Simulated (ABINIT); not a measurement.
Planning a run of ABINIT 10.8.3 on GeS (Pnma). The input:

```
acell 3*1.0 Angstrom
rprim 
  10.481000000000 0.000000000000 0.000000000000
  0.000000000000 3.646000000000 0.000000000000
  0.000000000000 0.000000000000 4.299000000000
ntypat 2
znucl 32 16
natom 8
typat 1 1 1 1 2 2 2 2
xred 
  0.122100000000 0.250000000000 0.127700000000
  0.377900000000 0.750000000000 0.627700000000
  0.622100000000 0.250000000000 0.372300000000
  0.877900000000 0.750000000000 0.872300000000
  0.849500000000 0.250000000000 0.502300000000
  0.650500000000 0.750000000000 0.002300000000
  0.349500000000 0.250000000000 0.997700000000
  0.150500000000 0.750000000000 0.497700000000
pp_dirpath "pseudos"
pseudos "Ge.upf, S.upf"
ecut 56
ngkpt 1 2 2
nshiftk 1
shiftk 0 0 0
kptopt 1
chksymbreak 0
istwfk *1
occopt 1
irdwfk 1
optdriver 3
nband 111
ecuteps 3.2
inclvkb 2
awtr 1
symchi 1
indata_prefix "in"
outdata_prefix "out"
tmpdata_prefix "tmp"
```

```sh
OMP_NUM_THREADS=1 mpirun -n 4 abinit run.abi > log
```

Q: How long will it take on 4 MPI ranks of Arm Neoverse V1, shared host, and how much memory?

It took 1.7 min; on shared hardware allow 50 s to 3.4 min. Peak host memory was 3.1 GiB.

[Paths, hosts, dates, memory and timing lines, banners, echoed tables and standing remarks are left out of the program output.]

[Logs are printed without paths, hosts, clocks, repeated set-up lines and the standing remarks that a program may print on its own settings, such as how far it seeks lower states.]

[Runs of the session that timed out or met a known fault of the program may be left out.]

[Hosts, paths, dates, database ids (printed as entryN), source tags and the programs' standing remarks are cut or masked in the printed files.]

[G0W0 gaps are taken among the corrected bands and points alone; a level outside them can change the order at an edge.]

[Where the unnamed code stands beside ABINIT at settings called matched, ABINIT's density can come from a denser mesh and the files from another edition; pairs whose starting gaps differed by over 0.03 eV were left out, so agreement reads better than it is.]
